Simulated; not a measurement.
## CsPbF3, mode at q = (-0.5, -0.5, -0.5) of 68.3i cm⁻¹, pattern of space group no. 140: energy from the parent against largest atomic shift, fitted and tested on a withheld row

System: CsPbF3, mode at q = (-0.5, -0.5, -0.5) of 68.3i cm⁻¹, pattern of space group no. 140, 2 Cs, 2 Pb and 6 F in the cell. Cell as run: a = 6.808, b = 6.808, c = 6.808 Å, angles 90.0, 60.0, 60.0°, 10 atoms. From the study “What CsPbF3 (Pm-3m) distorts into”.

Method: DFT PBEsol, scalar-relativistic, plane waves, PAW; PAW set soft_1. Settings shared by all rows: cutoff 420 eV, 6×6×6 k-mesh. Of the 4 patterns followed to their end from this parent, this one ends 0.242 meV/atom above the lowest, Imma. Another end point lies within 1 meV/atom; how such a difference moves with mesh and cutoff was not tested. Each path keeps the symmetry of its pattern, so a lower phase may lie along a pattern not tried. Spin-orbit coupling is left out, which can matter for the heavy elements here.

Results; the value marked ? is withheld:

```tsv
largest atomic shift (Å)	energy from the parent (meV/atom)
0	0.000
0.04	-0.104
0.08	-0.409
0.14	-1.207
0.22	?
0.32	-4.870
0.45	-6.364
0.6	-2.738
```

**Question.** What energy from the parent should the row at largest atomic shift = 0.22 Å hold? Fit a suitable law to the other rows.

**Law.** Measured from the parent, where it is zero, the energy is expanded in even powers of the amplitude, as for a mode whose two signs are alike. In symbols, E = c2 u² + c4 u⁴ + c6 u⁶, with energy from the parent in meV/atom.

**Fit.** Least squares on 6 rows gives c2 = -64.8849, c4 = 173.103 and c6 = -38.8716.

```tsv
largest atomic shift (Å)	computed	fit	computed − fit
0.04	-0.104	-0.1034	-0.0006
0.08	-0.409	-0.4082	-0.0008
0.14	-1.207	-1.2055	-0.0015
0.32	-4.870	-4.8708	0.0008
0.45	-6.364	-6.3637	-0.0003
0.6	-2.738	-2.7380	0.0000
```

The quadratic term is negative, so the parent is unstable along this mode; the fit's minimum lies at u = 0.448 Å, 6.36 meV/atom down.

**Prediction.** At largest atomic shift = 0.22 Å the law predicts -2.7393 meV/atom. The computed value is -2.740 meV/atom, within one unit of its last digit of the prediction. The row lies between fitted rows, so this is an interpolation. The miss is of the size of the rounding of the printed values.

Measured cost of this study's runs, whether or not they are used above (PBEsol, CsPbF3, cutoff 420 eV), all on 4 threads of Arm Neoverse V2, shared host:

| run | atoms | k-mesh | q-mesh | runs | wall time |
| --- | --- | --- | --- | --- | --- |
| SCF | 5 | 4×4×4 | – | 1 | 0.75 s |
| cell relaxation | 5 | 6×6×6 | – | 2 | 2.6 to 6 s each |
| DFPT phonons and Raman tensors | 5 | 6×6×6 | – | 1 | 3 min |
| DFPT phonons | 5 | 6×6×6 | 2×2×2 | 3 | 2 to 2.7 min each |
| SCF | 5 | 6×6×6 | – | 2 | 1.1 to 1.3 s each |
| SCF | 10 | 6×6×6 | – | 8 | 3.5 to 8.3 s each |

[Logs are printed without paths, hosts, clocks, repeated set-up lines and the standing remarks that a program may print on its own settings, such as how far it seeks lower states.]

[Hosts, paths, dates, database ids (printed as entryN), source tags and the programs' standing remarks are cut or masked in the printed files.]
